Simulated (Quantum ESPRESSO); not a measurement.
**BN: band edges against volume**

How do the gap and the masses of BN follow its volume? The cell was relaxed beforehand at this level; its volume lies 0.2 % under that of the starting entry.

Program: Quantum ESPRESSO 7.5. Level of theory: DFT PBE, scalar-relativistic, plane waves, PseudoDojo norm-conserving pseudopotentials, table sr-pbe-0.4.1-standard. Results are calculated unless marked as measured.

### 1. The starting structure

The structure is cubic, space group F-43m (No. 216). The conventional cell has a = 3.623 Å, b = 3.623 Å, c = 3.623 Å, α = 90.00°, β = 90.00°, γ = 90.00°. Nearest to B lie 4 N at 1.57 Å. N has 4 B at 1.57 Å nearest. Farther neighbours and most contacts between anions are not listed.

### 2. Ground state

The ground state of the cell from which the strained cells are made.

Contents of scf.in:

```
&CONTROL
  calculation = 'scf'
  prefix      = 'x'
  outdir      = './tmp'
  pseudo_dir  = './pseudo'
  tprnfor     = .true.
  tstress     = .true.
/
&SYSTEM
  ibrav       = 0
  nat         = 2
  ntyp        = 2
  ecutwfc     = 84.0
  occupations = 'fixed'
  nbnd        = 6
/
&ELECTRONS
  conv_thr         = 1.0d-12
  mixing_beta      = 0.7
  electron_maxstep = 100
/
ATOMIC_SPECIES
 B      10.8100  B.upf
 N      14.0070  N.upf
CELL_PARAMETERS angstrom
     0.000000000    1.811700691    1.811700691
     1.811700691    0.000000000    1.811700691
     1.811700691    1.811700691    0.000000000
ATOMIC_POSITIONS crystal
 B      0.000000000   0.000000000   0.000000000
 N      0.250000000   0.250000000   0.250000000
K_POINTS automatic
 8 8 8 0 0 0
```

Command:

```bash
$ OMP_NUM_THREADS=1 mpirun -n 4 pw.x -nk 4 -in scf.in > scf.out
```

What it wrote:

```text
Program PWSCF v.7.5

     This program is part of the open-source Quantum ESPRESSO suite
     for quantum simulation of materials; please cite
         "P. Giannozzi et al., J. Phys.:Condens. Matter 21 395502 (2009);
         "P. Giannozzi et al., J. Phys.:Condens. Matter 29 465901 (2017);
         "P. Giannozzi et al., J. Chem. Phys. 152 154105 (2020);
     in publications or presentations arising from this work. More details at

     Message from routine setup:
[...]
Total force =     0.000000     Total SCF correction =     0.000000

     Computing stress (Cartesian axis) and pressure

          total   stress  (Ry/bohr**3)                   (kbar)     P=        0.01
[...]
0.00000000   0.00000004  -0.00000000            0.00        0.01       -0.00
   0.00000000  -0.00000000   0.00000004            0.00       -0.00        0.01

     Writing all to output data dir ./tmp/x.save/ :
     XML data file, charge density, pseudopotentials, collected wavefunctions

   JOB DONE.
[key lines of the parts left out:]
!    total energy              =     -26.80559913 Ry
convergence has been achieved in  11 iterations
```

Run time: 2 s. Hardware: 4 MPI ranks of Intel Xeon at 2.60GHz (Ice Lake), shared host; peak memory 0.08 GiB; 7.1 s of CPU time.

A gap read on the k-mesh alone can miss the band edges.

Numbers from this step:

```
free energy                  : -364.7088 eV
energy per atom              : -182.3544 eV
volume per atom              : 5.946 Å³
pressure                     : 0.001 GPa
gap on the ground-state mesh : 4.525 eV
```

At this level the gap is 4.52 eV on the k-mesh of the self-consistent run, which can miss the band edges.

### 3. Cell, V/V0 = 1

The unstrained member of the series.

Edit scf.in of step 2 so:

```diff
@@ -13,7 +13,8 @@
   ecutwfc     = 84.0
-  occupations = 'fixed'
-  nbnd        = 6
+  occupations = 'smearing'
+  smearing    = 'gaussian'
+  degauss     = 0.001
 /
 &ELECTRONS
-  conv_thr         = 1.0d-12
+  conv_thr         = 1.0d-10
   mixing_beta      = 0.7
```

What it wrote:

```text
[banner, memory and clock lines left out]
Program PWSCF v.7.5

     Message from routine setup:
     using ibrav=0 with symmetry is DISCOURAGED, use correct ibrav instead

     G-vector sticks info

     bravais-lattice index     =            0
     lattice parameter (alat)  =       4.8417  a.u.
     unit-cell volume          =      80.2576 (a.u.)^3
     number of atoms/cell      =            2
     number of atomic types    =            2
[...]
Total force =     0.000000     Total SCF correction =     0.000000

     Computing stress (Cartesian axis) and pressure

          total   stress  (Ry/bohr**3)                   (kbar)     P=        0.02
   0.00000011   0.00000000   0.00000000            0.02        0.00        0.00
   0.00000000   0.00000011   0.00000000            0.00        0.02        0.00
   0.00000000   0.00000000   0.00000011            0.00        0.00        0.02

     XML data file, charge density, pseudopotentials, collected wavefunctions
[key lines of the parts left out:]
!    total energy              =     -26.80559913 Ry
the Fermi energy is    14.6541 ev
convergence has been achieved in   8 iterations
```

Elapsed: 1.9 s, on 4 MPI ranks; peak memory 0.08 GiB.

The pressure is 0.00 GPa.

The run ends at a pressure of 0.00 GPa.

### 4. Band edges, V/V0 = 1

The curvature is taken from levels at small steps around each extremum, in 13 directions and at two step lengths.

Contents of bands.in:

```
&CONTROL
  verbosity = 'high'
  calculation = 'bands'
  prefix      = 'x'
  outdir      = './tmp'
  pseudo_dir  = './pseudo'
/
&SYSTEM
  nbnd = 12
  ibrav       = 0
  nat         = 2
  ntyp        = 2
  ecutwfc     = 84.0
  occupations = 'smearing'
  smearing    = 'gaussian'
  degauss     = 0.001
/
&ELECTRONS
  diago_full_acc = .true.
  diago_thr_init = 1.0d-9
  conv_thr         = 1.0d-10
  mixing_beta      = 0.7
  electron_maxstep = 100
/
ATOMIC_SPECIES
 B      10.8100  B.upf
 N      14.0070  N.upf
CELL_PARAMETERS angstrom
     0.000000000    1.811700691    1.811700691
     1.811700691    0.000000000    1.811700691
     1.811700691    1.811700691    0.000000000
ATOMIC_POSITIONS crystal
 B      0.000000000   0.000000000   0.000000000
 N      0.250000000   0.250000000   0.250000000
K_POINTS crystal
 106
   0.000000000 -0.500000000 -0.500000000 1
   0.000000000 -0.488466355 -0.488466355 1
   0.011533645 -0.500000000 -0.488466355 1
   0.011533645 -0.488466355 -0.500000000 1
   0.008155518 -0.491844482 -0.483688963 1
  -0.008155518 -0.491844482 -0.500000000 1
   0.008155518 -0.483688963 -0.491844482 1
  -0.008155518 -0.500000000 -0.491844482 1
      [... 98 more points cut here ...]
```

Command:

```bash
$ OMP_NUM_THREADS=1 mpirun -n 4 pw.x -nk 4 -in bands.in > bands.out
```

What it wrote:

```text
[banner, memory and clock lines left out]
Program PWSCF v.7.5

     Atomic positions and unit cell read from directory:
     ./tmp/x.save/

     Message from routine setup:
     using ibrav=0 with symmetry is DISCOURAGED, use correct ibrav instead

     G-vector sticks info

     bravais-lattice index     =            0
     lattice parameter (alat)  =       4.8417  a.u.
     unit-cell volume          =      80.2576 (a.u.)^3
     number of atoms/cell      =            2
     number of atomic types    =            2
     number of electrons       =         8.00
[...]
31.6764  38.1330  44.7788  44.7788

          k =-0.7071 0.0163 0.0000 (  1034 PWs)   bands (ev):

    -3.5383   2.1865   6.1616   6.1637  15.5906  20.3600  28.8296  28.8415
    31.6768  38.1190  44.7192  44.7569

          k =-0.7071 0.0000 0.0163 (  1034 PWs)   bands (ev):

    -3.5383   2.1865   6.1616   6.1637  15.5906  20.3600  28.8296  28.8415
    31.6768  38.1190  44.7192  44.7569

     [... levels at further points cut ...]
          k = 0.0071-0.0071-0.0071 (  1043 PWs)   bands (ev):

    -9.0843  11.0312  11.0427  11.0427  19.8919  19.8923  19.8923  21.3063
    35.6566  38.8700  38.8700  39.4310

     XML data file, pseudopotentials, collected wavefunctions
```

Elapsed: 3.5 s, on 4 MPI ranks; peak memory 0.08 GiB; 13 s of CPU time.

Principal masses from central differences at 0.008 and 0.03 1/Å; none where several bands meet, where no mass tensor could be fitted or where the gap at the point is too small for a parabola; 0.04 and 0.08 1/Å away from Γ, extrapolated to zero step, since the plane-wave count jumps with k. Band extrema:

```tsv
band	point	k1	k2	k3	valleys in the zone	degeneracy	E - E_VBM (eV)	direct gap there (eV)	m1 (m_e)	m2 (m_e)	m3 (m_e)	DOS mass of one valley (m_e)	conductivity mass (m_e)	non-parabolicity (1/eV)
conduction	X	0	-0.5	-0.5	3	1	4.525	9.399	0.301	0.301	0.916	0.436	0.388	-
valence	Γ	0	0	0	1	3	0	8.843	-	-	-	-	-	-
```

The gap is 4.525 eV.

### 5. Cell, V/V0 = 0.98

The volume is imposed; shape and ions relax where symmetry leaves them free.

The cell differs from the one that the last finished run ended in (a 2.562 → 2.545 Å, b 2.562 → 2.545 Å, c 2.562 → 2.545 Å).

Edit scf.in of step 3 so:

```diff
@@ -26,5 +26,5 @@
 CELL_PARAMETERS angstrom
-     0.000000000    1.811700691    1.811700691
-     1.811700691    0.000000000    1.811700691
-     1.811700691    1.811700691    0.000000000
+     0.000000000    1.799541260    1.799541260
+     1.799541260    0.000000000    1.799541260
+     1.799541260    1.799541260    0.000000000
 ATOMIC_POSITIONS crystal
```

Command:

```bash
$ OMP_NUM_THREADS=1 mpirun -n 4 pw.x -nk 4 -in scf.in > scf.out
```

What it wrote:

```text
[banner, memory and clock lines left out]
Program PWSCF v.7.5

     Message from routine setup:
     using ibrav=0 with symmetry is DISCOURAGED, use correct ibrav instead

     G-vector sticks info

     bravais-lattice index     =            0
     lattice parameter (alat)  =       4.8092  a.u.
     unit-cell volume          =      78.6524 (a.u.)^3
     number of atoms/cell      =            2
     number of atomic types    =            2
[...]
Total force =     0.000000     Total SCF correction =     0.000000

     Computing stress (Cartesian axis) and pressure

          total   stress  (Ry/bohr**3)                   (kbar)     P=       77.88
   0.00052942  -0.00000000  -0.00000000           77.88       -0.00       -0.00
  -0.00000000   0.00052942   0.00000000           -0.00       77.88        0.00
  -0.00000000   0.00000000   0.00052942           -0.00        0.00       77.88

     XML data file, charge density, pseudopotentials, collected wavefunctions
[key lines of the parts left out:]
!    total energy              =     -26.80517991 Ry
the Fermi energy is    15.0858 ev
convergence has been achieved in   8 iterations
```

Wall time 1.9 s (4 MPI ranks); peak memory 0.15 GiB; 6.7 s of CPU time.

The pressure is 7.79 GPa.

The run ends at a pressure of 7.79 GPa.

### 6. Band edges, V/V0 = 0.98

Contents of bands.in:

```
&CONTROL
  verbosity = 'high'
  calculation = 'bands'
  prefix      = 'x'
  outdir      = './tmp'
  pseudo_dir  = './pseudo'
/
&SYSTEM
  nbnd = 12
  ibrav       = 0
  nat         = 2
  ntyp        = 2
  ecutwfc     = 84.0
  occupations = 'smearing'
  smearing    = 'gaussian'
  degauss     = 0.001
/
&ELECTRONS
  diago_full_acc = .true.
  diago_thr_init = 1.0d-9
  conv_thr         = 1.0d-10
  mixing_beta      = 0.7
  electron_maxstep = 100
/
ATOMIC_SPECIES
 B      10.8100  B.upf
 N      14.0070  N.upf
CELL_PARAMETERS angstrom
     0.000000000    1.799541260    1.799541260
     1.799541260    0.000000000    1.799541260
     1.799541260    1.799541260    0.000000000
ATOMIC_POSITIONS crystal
 B      0.000000000   0.000000000   0.000000000
 N      0.250000000   0.250000000   0.250000000
K_POINTS crystal
 106
   0.000000000  0.500000000  0.500000000 1
   0.000000000  0.511456235  0.511456235 1
   0.011456235  0.500000000  0.511456235 1
   0.011456235  0.511456235  0.500000000 1
   0.008100782  0.508100782  0.516201564 1
  -0.008100782  0.508100782  0.500000000 1
   0.008100782  0.516201564  0.508100782 1
  -0.008100782  0.500000000  0.508100782 1
      [... 98 more points cut here ...]
```

Command:

```bash
$ OMP_NUM_THREADS=1 mpirun -n 4 pw.x -nk 4 -in bands.in > bands.out
```

What it wrote:

```text
[banner, memory and clock lines left out]
Program PWSCF v.7.5

     Atomic positions and unit cell read from directory:
     ./tmp/x.save/

     Message from routine setup:
     using ibrav=0 with symmetry is DISCOURAGED, use correct ibrav instead

     G-vector sticks info

     bravais-lattice index     =            0
     lattice parameter (alat)  =       4.8092  a.u.
     unit-cell volume          =      78.6524 (a.u.)^3
     number of atoms/cell      =            2
     number of atomic types    =            2
     number of electrons       =         8.00
[...]
32.3421  38.8913  45.4740  45.4740

          k = 0.7071 0.0162-0.0000 (  1034 PWs)   bands (ev):

    -3.3192   2.3791   6.3858   6.3880  15.9400  20.8033  29.4636  29.4755
    32.3423  38.8769  45.4139  45.4521

          k = 0.7071 0.0000 0.0162 (  1034 PWs)   bands (ev):

    -3.3192   2.3791   6.3858   6.3880  15.9400  20.8033  29.4636  29.4755
    32.3423  38.8769  45.4139  45.4521

     [... levels at further points cut ...]
          k = 0.0070-0.0070-0.0070 (   965 PWs)   bands (ev):

    -8.9896  11.3553  11.3667  11.3667  20.3152  20.3152  20.3152  21.9600
    36.3604  39.4499  39.4499  40.0139

     XML data file, pseudopotentials, collected wavefunctions
```

The job ended after 3.5 s (4 MPI ranks; peak memory 0.15 GiB).

Principal masses from central differences at 0.008 and 0.03 1/Å; none where several bands meet, where no mass tensor could be fitted or where the gap at the point is too small for a parabola; 0.04 and 0.08 1/Å away from Γ, extrapolated to zero step, since the plane-wave count jumps with k. Band extrema:

```tsv
band	point	k1	k2	k3	valleys in the zone	degeneracy	E - E_VBM (eV)	direct gap there (eV)	m1 (m_e)	m2 (m_e)	m3 (m_e)	DOS mass of one valley (m_e)	conductivity mass (m_e)	non-parabolicity (1/eV)
conduction	X	0	0.5	0.5	3	1	4.55	9.524	0.3	0.3	0.908	0.434	0.386	-
valence	Γ	0	0	0	1	3	0	8.942	-	-	-	-	-	-
```

The gap is 4.550 eV, +25 meV against the first member of the series.

### 7. Cell, V/V0 = 1.02

The cell differs from the one that the last finished run ended in (a 2.545 → 2.579 Å, b 2.545 → 2.579 Å, c 2.545 → 2.579 Å).

Edit scf.in of step 5 so:

```diff
@@ -26,5 +26,5 @@
 CELL_PARAMETERS angstrom
-     0.000000000    1.799541260    1.799541260
-     1.799541260    0.000000000    1.799541260
-     1.799541260    1.799541260    0.000000000
+     0.000000000    1.823699058    1.823699058
+     1.823699058    0.000000000    1.823699058
+     1.823699058    1.823699058    0.000000000
 ATOMIC_POSITIONS crystal
```

Command:

```bash
$ OMP_NUM_THREADS=1 mpirun -n 4 pw.x -nk 4 -in scf.in > scf.out
```

What it wrote:

```text
[banner, memory and clock lines left out]
Program PWSCF v.7.5

     Message from routine setup:
     using ibrav=0 with symmetry is DISCOURAGED, use correct ibrav instead

     G-vector sticks info

     bravais-lattice index     =            0
     lattice parameter (alat)  =       4.8738  a.u.
     unit-cell volume          =      81.8627 (a.u.)^3
     number of atoms/cell      =            2
     number of atomic types    =            2
[...]
Total force =     0.000000     Total SCF correction =     0.000000

     Computing stress (Cartesian axis) and pressure

          total   stress  (Ry/bohr**3)                   (kbar)     P=      -70.89
  -0.00048187   0.00000000   0.00000000          -70.89        0.00        0.00
   0.00000000  -0.00048187   0.00000000            0.00      -70.89        0.00
   0.00000000   0.00000000  -0.00048187            0.00        0.00      -70.89

     XML data file, charge density, pseudopotentials, collected wavefunctions
[key lines of the parts left out:]
!    total energy              =     -26.80520737 Ry
the Fermi energy is    14.2373 ev
convergence has been achieved in   8 iterations
```

The job ended after 2 s (4 MPI ranks; peak memory 0.15 GiB; 7.1 s of CPU time).

The pressure is -7.09 GPa.

The run ends at a pressure of -7.09 GPa.

### 8. Band edges, V/V0 = 1.02

Contents of bands.in:

```
&CONTROL
  verbosity = 'high'
  calculation = 'bands'
  prefix      = 'x'
  outdir      = './tmp'
  pseudo_dir  = './pseudo'
/
&SYSTEM
  nbnd = 12
  ibrav       = 0
  nat         = 2
  ntyp        = 2
  ecutwfc     = 84.0
  occupations = 'smearing'
  smearing    = 'gaussian'
  degauss     = 0.001
/
&ELECTRONS
  diago_full_acc = .true.
  diago_thr_init = 1.0d-9
  conv_thr         = 1.0d-10
  mixing_beta      = 0.7
  electron_maxstep = 100
/
ATOMIC_SPECIES
 B      10.8100  B.upf
 N      14.0070  N.upf
CELL_PARAMETERS angstrom
     0.000000000    1.823699058    1.823699058
     1.823699058    0.000000000    1.823699058
     1.823699058    1.823699058    0.000000000
ATOMIC_POSITIONS crystal
 B      0.000000000   0.000000000   0.000000000
 N      0.250000000   0.250000000   0.250000000
K_POINTS crystal
 106
   0.000000000  0.500000000  0.500000000 1
   0.000000000  0.511610029  0.511610029 1
   0.011610029  0.500000000  0.511610029 1
   0.011610029  0.511610029  0.500000000 1
   0.008209530  0.508209530  0.516419060 1
  -0.008209530  0.508209530  0.500000000 1
   0.008209530  0.516419060  0.508209530 1
  -0.008209530  0.500000000  0.508209530 1
      [... 98 more points cut here ...]
```

Command:

```bash
$ OMP_NUM_THREADS=1 mpirun -n 4 pw.x -nk 4 -in bands.in > bands.out
```

What it wrote:

```text
[banner, memory and clock lines left out]
Program PWSCF v.7.5

     Atomic positions and unit cell read from directory:
     ./tmp/x.save/

     Message from routine setup:
     using ibrav=0 with symmetry is DISCOURAGED, use correct ibrav instead

     G-vector sticks info

     bravais-lattice index     =            0
     lattice parameter (alat)  =       4.8738  a.u.
     unit-cell volume          =      81.8627 (a.u.)^3
     number of atoms/cell      =            2
     number of atomic types    =            2
     number of electrons       =         8.00
[...]
31.0365  37.4019  44.1070  44.1070

          k = 0.7071 0.0164-0.0000 (  1064 PWs)   bands (ev):

    -3.7498   2.0008   5.9456   5.9475  15.2531  19.9304  28.2176  28.2294
    31.0371  37.3883  44.0479  44.0853

          k = 0.7071 0.0000 0.0164 (  1064 PWs)   bands (ev):

    -3.7498   2.0008   5.9456   5.9475  15.2531  19.9304  28.2176  28.2294
    31.0371  37.3883  44.0479  44.0853

     [... levels at further points cut ...]
          k = 0.0071-0.0071-0.0071 (  1067 PWs)   bands (ev):

    -9.1753  10.7189  10.7305  10.7305  19.4825  19.4833  19.4833  20.6750
    34.9764  38.3096  38.3096  38.8675

     XML data file, pseudopotentials, collected wavefunctions
```

Elapsed: 3.6 s, on 4 MPI ranks; peak memory 0.15 GiB; 14 s of CPU time.

Principal masses from central differences at 0.008 and 0.03 1/Å; none where several bands meet, where no mass tensor could be fitted or where the gap at the point is too small for a parabola; 0.04 and 0.08 1/Å away from Γ, extrapolated to zero step, since the plane-wave count jumps with k. Band extrema:

```tsv
band	point	k1	k2	k3	valleys in the zone	degeneracy	E - E_VBM (eV)	direct gap there (eV)	m1 (m_e)	m2 (m_e)	m3 (m_e)	DOS mass of one valley (m_e)	conductivity mass (m_e)	non-parabolicity (1/eV)
conduction	X	0	0.5	0.5	3	1	4.5	9.278	0.302	0.302	0.925	0.439	0.39	-
valence	Γ	0	0	0	1	3	0	8.746	-	-	-	-	-	-
```

The gap is 4.500 eV, -25 meV against the first member of the series.

### 9. Cell, V/V0 = 0.96

The cell differs from the one that the last finished run ended in (a 2.579 → 2.528 Å, b 2.579 → 2.528 Å, c 2.579 → 2.528 Å).

Edit scf.in of step 7 so:

```diff
@@ -26,5 +26,5 @@
 CELL_PARAMETERS angstrom
-     0.000000000    1.823699058    1.823699058
-     1.823699058    0.000000000    1.823699058
-     1.823699058    1.823699058    0.000000000
+     0.000000000    1.787215248    1.787215248
+     1.787215248    0.000000000    1.787215248
+     1.787215248    1.787215248    0.000000000
 ATOMIC_POSITIONS crystal
```

Command:

```bash
$ OMP_NUM_THREADS=1 mpirun -n 4 pw.x -nk 4 -in scf.in > scf.out
```

What it wrote:

```text
[banner, memory and clock lines left out]
Program PWSCF v.7.5

     Message from routine setup:
     using ibrav=0 with symmetry is DISCOURAGED, use correct ibrav instead

     G-vector sticks info

     bravais-lattice index     =            0
     lattice parameter (alat)  =       4.7763  a.u.
     unit-cell volume          =      77.0473 (a.u.)^3
     number of atoms/cell      =            2
     number of atomic types    =            2
[...]
Total force =     0.000000     Total SCF correction =     0.000000

     Computing stress (Cartesian axis) and pressure

          total   stress  (Ry/bohr**3)                   (kbar)     P=      163.40
   0.00111080   0.00000000  -0.00000000          163.40        0.00       -0.00
  -0.00000000   0.00111080  -0.00000000           -0.00      163.40       -0.00
  -0.00000000  -0.00000000   0.00111080           -0.00       -0.00      163.40

     XML data file, charge density, pseudopotentials, collected wavefunctions
[key lines of the parts left out:]
!    total energy              =     -26.80386996 Ry
the Fermi energy is    15.5335 ev
convergence has been achieved in   8 iterations
```

It took 1.8 s on 4 MPI ranks; peak memory 0.15 GiB; 6.5 s of CPU time.

The pressure is 16.34 GPa.

The run ends at a pressure of 16.34 GPa.

(Continued in part 2 of 3.)

[Launcher and loader lines and one remark on files are left out of these logs.]

[Logs are printed without paths, hosts, clocks, repeated set-up lines and the standing remarks that a program may print on its own settings, such as how far it seeks lower states.]

[Hosts, paths, dates, database ids (printed as entryN), source tags and the programs' standing remarks are cut or masked in the printed files.]
